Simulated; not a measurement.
**MgH2 (P4_2/mnm): Mg_i (4-fold void), q = 0**

One charge state (0) of a self-interstitial in MgH2 (P4_2/mnm), run in a cell of 72 host atoms with 1 Mg put in.

Program: an electronic-structure code. Level of theory: plane-wave PAW DFT, PBEsol and r2SCAN; relaxation and single points of a defect supercell. Results are calculated unless marked as measured.

## 1. Set-up

The cell holds 73 atoms: 25 Mg and 48 H. Its edges and angles: a = 8.954 Å, b = 8.954 Å, c = 9.023 Å, α = 90.0°, β = 90.0°, γ = 90.0°. It derives from MgH2 (space group P4_2/mnm). Nearest the centre at fractional (0.250, 0.000, 0.750): Mg73 at 0.00 Å, H33 at 1.79 Å, H36 at 1.79 Å, H16 at 1.79 Å, H17 at 1.79 Å, Mg14 at 2.36 Å, Mg31 at 2.36 Å, Mg50 at 2.36 Å.

Known beforehand: the electronic dielectric constant, (4.16, 4.16, 4.21), and the static one, (11.89, 11.89, 8.50), from a response run on this crystal (DFPT, PBEsol) at that run's own cell.

The cell's shortest repeat is 9.0 Å.

Spin is on, and the cell's moment is fixed at 2 μB.

## 2. Relaxing the atoms, PBEsol

Each atom starts 0.05 Å or so off its site in a random direction: a symmetric start keeps its symmetry, and would miss off-centre moves and Jahn–Teller distortions. Forces are taken at one point at (¼, ¼, ¼). The moment is locked at 2 μB to get this spin state; other moments, where tried, are runs of their own.

Contents of q0_M2.relax/input.yaml:

```yaml
crystal:
  lattice:
    - [8.95437031, 0.0, 0.0]
    - [0.0, 8.95437031, 0.0]
    - [0.0, 0.0, 9.0232221]
  atoms:
    - { symbol: Mg, position: [0.25, 0.25, 0.16666667] }
    - { symbol: Mg, position: [0.0, 0.0, 0.0] }
    - { symbol: H, position: [0.34777188, 0.34777188, 0.0] }
    - { symbol: H, position: [0.40222812, 0.09777188, 0.16666667] }
    - { symbol: H, position: [0.15222812, 0.15222812, 0.0] }
    - { symbol: H, position: [0.09777188, 0.40222812, 0.16666667] }
    - { symbol: Mg, position: [0.25, 0.25, 0.5] }
    - { symbol: Mg, position: [0.0, 0.0, 0.33333333] }
    - { symbol: H, position: [0.34777188, 0.34777188, 0.33333333] }
    - { symbol: H, position: [0.40222812, 0.09777188, 0.5] }
    - { symbol: H, position: [0.15222812, 0.15222812, 0.33333333] }
    - { symbol: H, position: [0.09777188, 0.40222812, 0.5] }
    - { symbol: Mg, position: [0.25, 0.25, 0.83333333] }
    - { symbol: Mg, position: [0.0, 0.0, 0.66666667] }
    - { symbol: H, position: [0.34777188, 0.34777188, 0.66666667] }
    - { symbol: H, position: [0.40222812, 0.09777188, 0.83333333] }
    - { symbol: H, position: [0.15222812, 0.15222812, 0.66666667] }
    - { symbol: H, position: [0.09777188, 0.40222812, 0.83333333] }
    - { symbol: Mg, position: [0.25, 0.75, 0.16666667] }
    - { symbol: Mg, position: [0.0, 0.5, 0.0] }
    - { symbol: H, position: [0.34777188, 0.84777188, 0.0] }
    - { symbol: H, position: [0.40222812, 0.59777188, 0.16666667] }
    - { symbol: H, position: [0.15222812, 0.65222812, 0.0] }
    - { symbol: H, position: [0.09777188, 0.90222812, 0.16666667] }
    - { symbol: Mg, position: [0.25, 0.75, 0.5] }
    - { symbol: Mg, position: [0.0, 0.5, 0.33333333] }
    - { symbol: H, position: [0.34777188, 0.84777188, 0.33333333] }
    - { symbol: H, position: [0.40222812, 0.59777188, 0.5] }
    - { symbol: H, position: [0.15222812, 0.65222812, 0.33333333] }
    - { symbol: H, position: [0.09777188, 0.90222812, 0.5] }
    - { symbol: Mg, position: [0.25, 0.75, 0.83333333] }
    - { symbol: Mg, position: [0.0, 0.5, 0.66666667] }
    - { symbol: H, position: [0.34777188, 0.84777188, 0.66666667] }
    - { symbol: H, position: [0.40222812, 0.59777188, 0.83333333] }
    - { symbol: H, position: [0.15222812, 0.65222812, 0.66666667] }
    - { symbol: H, position: [0.09777188, 0.90222812, 0.83333333] }
    - { symbol: Mg, position: [0.75, 0.25, 0.16666667] }
    - { symbol: Mg, position: [0.5, 0.0, 0.0] }
    - { symbol: H, position: [0.84777188, 0.34777188, 0.0] }
    - { symbol: H, position: [0.90222812, 0.09777188, 0.16666667] }
    - { symbol: H, position: [0.65222812, 0.15222812, 0.0] }
    - { symbol: H, position: [0.59777188, 0.40222812, 0.16666667] }
    - { symbol: Mg, position: [0.75, 0.25, 0.5] }
    - { symbol: Mg, position: [0.5, 0.0, 0.33333333] }
    - { symbol: H, position: [0.84777188, 0.34777188, 0.33333333] }
    - { symbol: H, position: [0.90222812, 0.09777188, 0.5] }
    - { symbol: H, position: [0.65222812, 0.15222812, 0.33333333] }
    - { symbol: H, position: [0.59777188, 0.40222812, 0.5] }
    - { symbol: Mg, position: [0.75, 0.25, 0.83333333] }
    - { symbol: Mg, position: [0.5, 0.0, 0.66666667] }
    - { symbol: H, position: [0.84777188, 0.34777188, 0.66666667] }
    - { symbol: H, position: [0.90222812, 0.09777188, 0.83333333] }
    - { symbol: H, position: [0.65222812, 0.15222812, 0.66666667] }
    - { symbol: H, position: [0.59777188, 0.40222812, 0.83333333] }
    - { symbol: Mg, position: [0.75, 0.75, 0.16666667] }
    - { symbol: Mg, position: [0.5, 0.5, 0.0] }
    - { symbol: H, position: [0.84777188, 0.84777188, 0.0] }
    - { symbol: H, position: [0.90222812, 0.59777188, 0.16666667] }
    - { symbol: H, position: [0.65222812, 0.65222812, 0.0] }
    - { symbol: H, position: [0.59777188, 0.90222812, 0.16666667] }
    - { symbol: Mg, position: [0.75, 0.75, 0.5] }
    - { symbol: Mg, position: [0.5, 0.5, 0.33333333] }
    - { symbol: H, position: [0.84777188, 0.84777188, 0.33333333] }
    - { symbol: H, position: [0.90222812, 0.59777188, 0.5] }
    - { symbol: H, position: [0.65222812, 0.65222812, 0.33333333] }
    - { symbol: H, position: [0.59777188, 0.90222812, 0.5] }
    - { symbol: Mg, position: [0.75, 0.75, 0.83333333] }
    - { symbol: Mg, position: [0.5, 0.5, 0.66666667] }
    - { symbol: H, position: [0.84777188, 0.84777188, 0.66666667] }
    - { symbol: H, position: [0.90222812, 0.59777188, 0.83333333] }
    - { symbol: H, position: [0.65222812, 0.65222812, 0.66666667] }
    - { symbol: H, position: [0.59777188, 0.90222812, 0.83333333] }
    - { symbol: Mg, position: [0.25, 0.0, 0.75] }
  host:
    repeats: [2, 2, 3]
    atoms:
      - { symbol: Mg, position: [0.5, 0.5, 0.5] }
      - { symbol: Mg, position: [0.0, 0.0, 0.0] }
      - { symbol: H, position: [0.69554375, 0.69554375, 0.0] }
      - { symbol: H, position: [0.80445625, 0.19554375, 0.5] }
      - { symbol: H, position: [0.30445625, 0.30445625, 0.0] }
      - { symbol: H, position: [0.19554375, 0.80445625, 0.5] }
basis:
  ecutwfc: 420
  xc_grid: 2
hamiltonian:
  xc: pbesol
kpoints:
  mp_grid: { grid: [1, 1, 1], shift: [0.25, 0.25, 0.25] }
magnetization:
  spin_polarized: true
  initial_magnetization: 2
  spin_locking: { lock_magnetization: hard }
scf:
  occupations: { method: fixed }
  max_iter: 60
output:
  forces: true
  charged_corrections:
    epsilon: [4.16, 4.16, 4.21]
    static_epsilon: [11.89, 11.89, 8.5]
    defect_position: [0.25, 0.0, 0.75]
relax:
  f_tol: 0.02
  max_steps: 80
  random_displacement: { amplitude: 0.05, seed: 7799 }
checkpoint:
  write: "../q0_M2.relax.run"
  compress: false
  write_wavefunctions: true
  write_every: 100000
```

On the command line:

```console
> dft run input.yaml --threads 4 --pin off --max-ram 7536MiB --backend cpu --events-out ev --progress --plain --runs-dir out
```

Numbers of over 12 decimals in the logs are rounded to 6 here.

What it wrote:

```text
[... repeated set-up lines and file paths are left out, and long positions are rounded to six places ...]
Engine: dft, x86_64-unknown-linux-gnu
Pseudopotentials: kind: paw
Pseudopotential: Mg, paw, valence charge 10, recommended cutoff 420 eV (normal), Mg.paw
Pseudopotential: H, paw, valence charge 1, recommended cutoff 420 eV (normal), H.paw
Functional definition: PBEsol
  exchange = pbesol_x
  correlation = pbesol_c
Crystal: 73 atoms, lattice volume = 723.489 Å³
Basis set: ecut = 420 eV, 14111 PW (Γ), exchange–correlation on 120×120×128 points (8 copies of the dense FFT grid, shifted against one another)
Bands: 223, of which v1, the nominal top of the filled ones, is band 149 counted from 1 (148 counted from 0)
Symmetry: 1 space group operations
k-points: 1
Non-local potential: Mg, projectors of the file, l = 0: 3, l = 1: 2, l = 2: 1
Non-local potential: H, projectors of the file, l = 0: 2, l = 1: 1
PAW form: soft (Blöchl's): semilocal exchange-correlation on the pseudo side does not see the compensation charge
PAW frozen core: Mg, regenerated for the run's functional, and the local potential with it (the file was generated under x = pbe(κ = 0.804, μ = 0.219515), c = pbe(β = 0.066725))
PAW one-centre angular grid: Mg, 110 points (default); XC on 64 Gauss nodes
PAW one-centre angular grid: H, 110 points (default); XC on 64 Gauss nodes
Initial density: superposition of atomic densities (chi_scale 0.1, normalization cell, long waves kept (reshape's long-wave potential 0.02 eV rms))
Starting moments: Σ|m| = 2 μB on 73 of 73 sites
Initial wavefunctions: pseudopotential atomic-orbital guess
Functional: x = pbesol(κ = 0.804, μ = 0.123457), c = pbesol(β = 0.046)
SCF iter   1: F=—  HF=-48573.810754 eV  |F-HF|=—  |Δ(HF+E_count)|=         —  Δρ=3.98e-2 (↑3.91e-2 ↓3.98e-2)  dr2=4.04e1  dr2_m=6.76e-2  M=2.000 μB ∫|m|=2.001 μB  β_m=0.30  ethr=3.10e-3  ⟨swp⟩=6.0  Hψ=1250  notcnv=0  defer=142
preconditioner: auto → Resta (q_TF=auto, 2.353 Å⁻¹)  ε∞=2.5  [insulator: Δε(μ)=0.110 eV  Ē_g=11.176 eV  n_scr=170 (ndim 8)  ℏωp=13.7 eV  f_vac=0.000  ε∞_Penn≈2.5]
spin=Collinear: Resta preconditioning applied to the charge; magnetization (m = ρ↑ − ρ↓) channel mixes plain (no charge-response kernel on spin).
SCF iter   2: F=—  HF=-48565.706711 eV  |F-HF|=—  |Δ(HF+E_count)|=    8.10e0  Δρ=2.68e-2 (↑2.61e-2 ↓2.68e-2)  dr2=1.90e1  dr2_m=3.84e-2  M=2.000 μB ∫|m|=2.001 μB  β_m=0.62  ethr=3.10e-3  ⟨swp⟩=2.0  Hψ=471  notcnv=0  defer=139
SCF iter   3: F=—  HF=-48558.703615 eV  |F-HF|=—  |Δ(HF+E_count)|=    7.00e0  Δρ=2.71e-3 (↑2.71e-3 ↓2.47e-3)  dr2=1.04e-1  dr2_m=1.43e-3  M=2.000 μB ∫|m|=2.054 μB  β_m=0.67  ethr=3.10e-3  ⟨swp⟩=2.5  Hψ=422  notcnv=0  defer=140
SCF iter   4: F=—  HF=-48558.745611 eV  |F-HF|=—  |Δ(HF+E_count)|=   4.20e-2  Δρ=1.15e-3 (↑1.15e-3 ↓9.41e-4)  dr2=2.24e-2  dr2_m=6.15e-4  M=2.000 μB ∫|m|=2.079 μB  β_m=0.77  ethr=3.49e-5  ⟨swp⟩=3.5  Hψ=741  notcnv=0  defer=144
SCF iter   5: F=—  HF=-48558.756005 eV  |F-HF|=—  |Δ(HF+E_count)|=   1.04e-2  Δρ=8.82e-4 (↑8.82e-4 ↓2.07e-4)  dr2=2.83e-2  dr2_m=1.22e-3  M=2.000 μB ∫|m|=2.095 μB  β_m=0.59  ethr=7.51e-6  ⟨swp⟩=3.5  Hψ=492  notcnv=0  defer=144
SCF iter   6: F=—  HF=-48558.753929 eV  |F-HF|=—  |Δ(HF+E_count)|=   2.08e-3  Δρ=8.16e-5 (↑8.16e-5 ↓7.95e-5)  dr2=1.57e-4  dr2_m=8.57e-6  M=2.000 μB ∫|m|=2.099 μB  β_m=0.72  ethr=7.51e-6  ⟨swp⟩=3.0  Hψ=398  notcnv=0  defer=144
SCF iter   7: F=—  HF=-48558.754060 eV  |F-HF|=—  |Δ(HF+E_count)|=   1.31e-4  Δρ=3.09e-5 (↑3.09e-5 ↓2.39e-5)  dr2=2.48e-5  dr2_m=1.28e-6  M=2.000 μB ∫|m|=2.101 μB  β_m=0.79  ethr=5.28e-8  ⟨swp⟩=2.5  Hψ=545  notcnv=0  defer=144
SCF iter   8: F=—  HF=-48558.754069 eV  |F-HF|=—  |Δ(HF+E_count)|=   9.21e-6  Δρ=8.19e-6 (↑8.19e-6 ↓7.25e-6)  dr2=2.05e-6  dr2_m=9.72e-8  M=2.000 μB ∫|m|=2.102 μB  β_m=0.85  ethr=3.36e-9  ⟨swp⟩=4.0  Hψ=1053  notcnv=0
SCF iter   9: F=-48558.754070 eV  HF=-48558.754070 eV  |F-HF|=4.60e-8  |Δ(HF+E_count)|=   5.62e-7  Δρ=2.09e-6 (↑2.09e-6 ↓1.52e-6)  dr2=1.41e-7  dr2_m=3.81e-9  M=2.000 μB ∫|m|=2.102 μB  ethr=6.88e-10  ⟨swp⟩=3.5  Hψ=839  notcnv=0
SCF 1 converged in 9 iterations: F = -48558.754070 eV  dr2 = 1.41e-7
  greatest PAW one-centre occupation: 1.000 electrons in one spin orbital (limit 2), on the Mg atom at site 72 (counted from 0), in its partial waves of l = 1
relax step   1: F+E_penalty+E_count = -48558.75406991 eV  Δ(F+E_penalty+E_count) = +0.000e0 eV  max|allowed force component| = 3.267e0 eV/Å  Δτ_max = 0.0000 Å  (9 SCF iters, dr2 threshold 1.00e-5 eV, accepted)
[... the SCF cycles and remarks between the steps are left out from here to the last step ...]
relax step   2: F+E_penalty+E_count = -48560.81891801 eV  Δ(F+E_penalty+E_count) = -2.065e0 eV  max|allowed force component| = 1.465e0 eV/Å  Δτ_max = 0.1949 Å  (6 SCF iters, dr2 threshold 1.00e-4 eV, accepted)
relax step   3: F+E_penalty+E_count = -48561.49004757 eV  Δ(F+E_penalty+E_count) = -6.711e-1 eV  max|allowed force component| = 5.589e-1 eV/Å  Δτ_max = 0.2000 Å  (6 SCF iters, dr2 threshold 1.00e-4 eV, accepted)
relax step   4: F+E_penalty+E_count = -48561.67375611 eV  Δ(F+E_penalty+E_count) = -1.837e-1 eV  max|allowed force component| = 2.710e-1 eV/Å  Δτ_max = 0.2000 Å  (6 SCF iters, dr2 threshold 4.55e-5 eV, accepted)
relax step   5: F+E_penalty+E_count = -48561.76474300 eV  Δ(F+E_penalty+E_count) = -9.099e-2 eV  max|allowed force component| = 1.014e-1 eV/Å  Δτ_max = 0.2000 Å  (7 SCF iters, dr2 threshold 1.07e-5 eV, accepted)
relax step   6: F+E_penalty+E_count = -48561.81115464 eV  Δ(F+E_penalty+E_count) = -4.641e-2 eV  max|allowed force component| = 2.633e-1 eV/Å  Δτ_max = 0.1998 Å  (7 SCF iters, dr2 threshold 1.44e-6 eV, accepted)
relax step   7: F+E_penalty+E_count = -48561.82418859 eV  Δ(F+E_penalty+E_count) = -1.303e-2 eV  max|allowed force component| = 1.346e-1 eV/Å  Δτ_max = 0.2000 Å  (6 SCF iters, dr2 threshold 9.72e-6 eV, accepted)
relax step   8: F+E_penalty+E_count = -48561.85526194 eV  Δ(F+E_penalty+E_count) = -3.107e-2 eV  max|allowed force component| = 4.651e-2 eV/Å  Δτ_max = 0.1481 Å  (6 SCF iters, dr2 threshold 4.73e-6 eV, accepted)
relax step   9: F+E_penalty+E_count = -48561.85951884 eV  Δ(F+E_penalty+E_count) = -4.257e-3 eV  max|allowed force component| = 2.245e-2 eV/Å  Δτ_max = 0.0412 Å  (7 SCF iters, accepted)
relax step  10: F+E_penalty+E_count = -48561.86018937 eV  Δ(F+E_penalty+E_count) = -6.705e-4 eV  max|allowed force component| = 1.419e-2 eV/Å  Δτ_max = 0.0347 Å  (7 SCF iters, accepted)
SCF iter   1: F=—  HF=-48561.862430 eV  |F-HF|=—  |Δ(HF+E_count)|=         —  Δρ=4.43e-4 (↑4.36e-4 ↓4.43e-4)  dr2=4.00e-3  dr2_m=1.72e-5  M=2.000 μB ∫|m|=2.131 μB  β_m=0.30  ethr=1.35e-5  ⟨swp⟩=5.0  Hψ=674  notcnv=0  defer=144
SCF iter   2: F=—  HF=-48561.861907 eV  |F-HF|=—  |Δ(HF+E_count)|=   5.23e-4  Δρ=3.19e-4 (↑3.12e-4 ↓3.19e-4)  dr2=2.13e-3  dr2_m=9.08e-6  M=2.000 μB ∫|m|=2.131 μB  β_m=0.65  ethr=1.34e-6  ⟨swp⟩=1.0  Hψ=462  notcnv=0  defer=144
SCF iter   3: F=—  HF=-48561.861316 eV  |F-HF|=—  |Δ(HF+E_count)|=   5.91e-4  Δρ=1.97e-5 (↑1.97e-5 ↓1.90e-5)  dr2=6.38e-6  dr2_m=6.49e-8  M=2.000 μB ∫|m|=2.131 μB  β_m=0.78  ethr=7.14e-7  ⟨swp⟩=2.0  Hψ=550  notcnv=0  defer=141
SCF iter   4: F=—  HF=-48561.861355 eV  |F-HF|=—  |Δ(HF+E_count)|=   3.86e-5  Δρ=4.91e-6 (↑4.49e-6 ↓4.91e-6)  dr2=6.29e-7  dr2_m=9.24e-9  M=2.000 μB ∫|m|=2.131 μB  β_m=0.89  ethr=2.14e-9  ⟨swp⟩=2.0  Hψ=582  notcnv=0  defer=136
iter 5 did not close the SCF: its close was put off for a magnetic moment that had not settled (scf_convergence_deferred on its scf_iter line)
SCF iter   5: F=-48561.861355 eV  HF=-48561.861355 eV  |F-HF|=1.33e-8  |Δ(HF+E_count)|=   1.87e-7  Δρ=8.29e-7 (↑8.29e-7 ↓7.98e-7)  dr2=3.56e-8  dr2_m=4.71e-10  M=2.000 μB ∫|m|=2.131 μB  β_m=0.88  ethr=3.36e-11  ⟨swp⟩=3.5  Hψ=1089  notcnv=0
SCF iter   6: F=-48561.861355 eV  HF=-48561.861355 eV  |F-HF|=1.67e-10  |Δ(HF+E_count)|=   2.85e-9  Δρ=2.42e-7 (↑2.42e-7 ↓2.23e-7)  dr2=2.05e-9  dr2_m=3.38e-11  M=2.000 μB ∫|m|=2.131 μB  ethr=1.20e-11  ⟨swp⟩=1.0  Hψ=1060  notcnv=0
SCF 11 converged in 6 iterations: F = -48561.861355 eV  dr2 = 2.05e-9
relax step  11: F+E_penalty+E_count = -48561.86135480 eV  Δ(F+E_penalty+E_count) = -1.165e-3 eV  max|allowed force component| = 5.857e-3 eV/Å  Δτ_max = 0.0143 Å  (6 SCF iters, accepted)
NSCF: frozen V_eff on 1 k-points
the band table was solved once a step of the walk had ended and its energy, with any forces and stress, was formed, with the checks that follow a solve (2120 applications of the Hamiltonian). They found nothing against the state; [...]
SCF converged after 6 iterations
Stability checked in part: among states of this total moment the steps that led to this state did not find it unstable. No probe was made; neither looks for a lower state of another moment (fixed_total_moment; see scf.lower_state_search)
Magnetization: 2.0000 μB (150.0000 up, 148.0000 down)
Absolute magnetization: 2.1310 μB (∫|ρ↑−ρ↓|, with the PAW one-centre terms)
Spin contamination: 0.0025 ħ² per cell (⟨S²⟩ above its minimum at these occupations)
Per-site moments (μB) at R_I (Å): [(0.00759839, 0.794512), (0.00651998, 0.796494), (0.00135657, 0.773191), [... 70 left out ...]
Free energy (F): -48561.861355 eV
Harris-Foulkes:  -48561.861355 eV  (|F-HF|=1.67e-10)
Internal energy: -48561.861355 eV  (E = F + TS)
E sigma→0 (E₀):  -48561.861355 eV
Fermi energy:    5.970035 (↑ 6.078468, ↓ 2.231616) eV
--- Per-component energies (eV) ---
  E_band       = -9234.606658
  E_kinetic    = 2564.649330
  E_local      = -42661.600060  (includes V_loc(G=0)·N_el)
  E_nonlocal   = 2463.715139
  E_hartree    = 15291.148315
  E_xc         = -1153.063570
  E_vxc        = -1498.804232  (∫ρ·V_xc dr)
  E_paw        = -7046.533723  (= ΣΔE_a)
  E_vpaw       = -684.804136  (= ΣTr[D̂ρ^β])
  E_aug_tail   = -0.059081  (compensation charges beyond the density's cutoff)
  E_ewald      = -18021.589262
  E_core_change = 1.471557  (= ΣΔE_core)
  E_smearing   = -0.000000  (= −TS)
  E_closure    = -0.000000  (closes the sum)
  Σ components = -48561.861355   (vs F -48561.861355, Δ=0.00e0)
--- Forces (eV/Å), atoms counted from 1 ---
  atom   1  Mg    -0.00076341     0.00074538     0.00229103
  atom   2  Mg    -0.00166540     0.00008643    -0.00296591
  [... 10 atoms left out ...]
  atom  13  Mg    -0.00076368     0.00116732    -0.00500272
  atom  14  Mg    -0.00207575     0.00124384    -0.00087786
  [... 1 atom left out ...]
  atom  16  H     -0.00245569    -0.00285789     0.00014315
  atom  17  H      0.00247656     0.00087647    -0.00005583
  [... 3 atoms left out ...]
  atom  21  H     -0.00003099     0.00152665     0.00099576
  [... 9 atoms left out ...]
  atom  31  Mg    -0.00188136     0.00330713     0.00256200
  [... 1 atom left out ...]
  atom  33  H      0.00163886     0.00342724    -0.00075094
  [... 2 atoms left out ...]
  atom  36  H      0.00253665    -0.00229261     0.00181304
  [... 13 atoms left out ...]
  atom  50  Mg    -0.00274429    -0.00235706     0.00087935
  [... 22 atoms left out ...]
  atom  73  Mg    -0.00252214     0.00306462     0.00585684
  max |Σ_I F_I| component: 1.84e-5 eV/Å
--- Band table (eV) ---
  k-point 0 ↑: bands = ["-71.2449", "-71.2400", "-71.0449", "-71.0417", [... 215 left out ...] "13.1148", "13.1549", "13.3835", "13.4283"]
  k-point 0 ↓: bands = ["-71.2302", "-71.2242", "-71.0356", "-71.0323", [... 215 left out ...] "13.2132", "13.2784", "13.4888", "13.5422"]
--- Relaxed structure (11 steps of the walk, 11 accepted, 0 SCFs on fresh bases) ---
  F+E_penalty+E_count = -48561.86135480 eV   max|allowed force component| = 5.857e-3 eV/Å
  atoms:
    - { symbol: Mg, position: [0.246937, 0.250907, 0.163558] }
    - { symbol: Mg, position: [0.011561, 0.003368, -0.001657] }
    [... 10 atoms left out ...]
    - { symbol: Mg, position: [0.255489, 0.276628, 0.837452] }
    - { symbol: Mg, position: [-0.053151, 0.018212, 0.664427] }
    [... 1 atom left out ...]
    - { symbol: H, position: [0.392916, 0.084908, 0.810453] }
    - { symbol: H, position: [0.138173, 0.175656, 0.665267] }
    [... 3 atoms left out ...]
    - { symbol: H, position: [0.361425, 0.824285, 0.002182] }
    [... 9 atoms left out ...]
    - { symbol: Mg, position: [0.248169, 0.726909, 0.845280] }
    [... 1 atom left out ...]
    - { symbol: H, position: [0.363185, 0.824372, 0.670249] }
    [... 2 atoms left out ...]
    - { symbol: H, position: [0.114480, 0.916770, 0.815015] }
    [... 13 atoms left out ...]
    - { symbol: Mg, position: [0.556600, -0.017825, 0.671206] }
    [... 22 atoms left out ...]
    - { symbol: Mg, position: [0.251624, 0.000471, 0.666872] }
```

The job ended after 51 s (4 threads of Intel Xeon 6975P-C (Granite Rapids), shared host; peak memory 1.9 GiB).

Step by step:

```csv
step,energy less that of the first step (eV),largest force component (eV/Å)
1,0.0000,3.2670
2,-2.0648,1.4653
3,-2.7360,0.5589
4,-2.9197,0.2710
5,-3.0107,0.1014
6,-3.0571,0.2633
7,-3.0701,0.1346
8,-3.1012,0.0465
9,-3.1054,0.0225
10,-3.1061,0.0142
11,-3.1073,0.0059
```

The atoms that moved most (Å, from the sites as typed, ahead of the random displacement, the mean shift of all atoms taken out):

```csv
atom,dx,dy,dz,length
Mg73,0.010,-0.002,-0.749,0.749
Mg50,0.502,-0.166,0.042,0.530
Mg14,-0.481,0.157,-0.019,0.506
H30,0.097,0.120,0.218,0.268
H33,0.133,-0.215,0.034,0.255
H16,-0.088,-0.121,-0.205,0.254
H10,-0.149,-0.116,0.169,0.253
H36,0.145,0.124,-0.164,0.252
```

The largest force component ends at 0.0059 eV/Å, within the tolerance of 0.02 eV/Å. The energy fell by 3.11 eV, counted from the randomly displaced start.

Neighbours of Mg73 at the end:

```csv
atom,distance (Å)
H33,1.867
H17,1.869
H10,1.955
H16,1.962
H30,1.963
H36,1.964
Mg14,2.734
Mg50,2.736
```

(Continued in part 2 of 2.)

[Logs are printed without paths, hosts, clocks, repeated set-up lines and the standing remarks that a program may print on its own settings, such as how far it seeks lower states.]

[Hosts, paths, dates, database ids (printed as entryN), source tags and the programs' standing remarks are cut or masked in the printed files.]

[A defect's name tells the site on which it was built; relaxed atoms can leave that site.]

[For some hosts the program warned that the k-mesh of the response run may be too coarse for force constants and the static dielectric constant; such warnings are not shown here.]
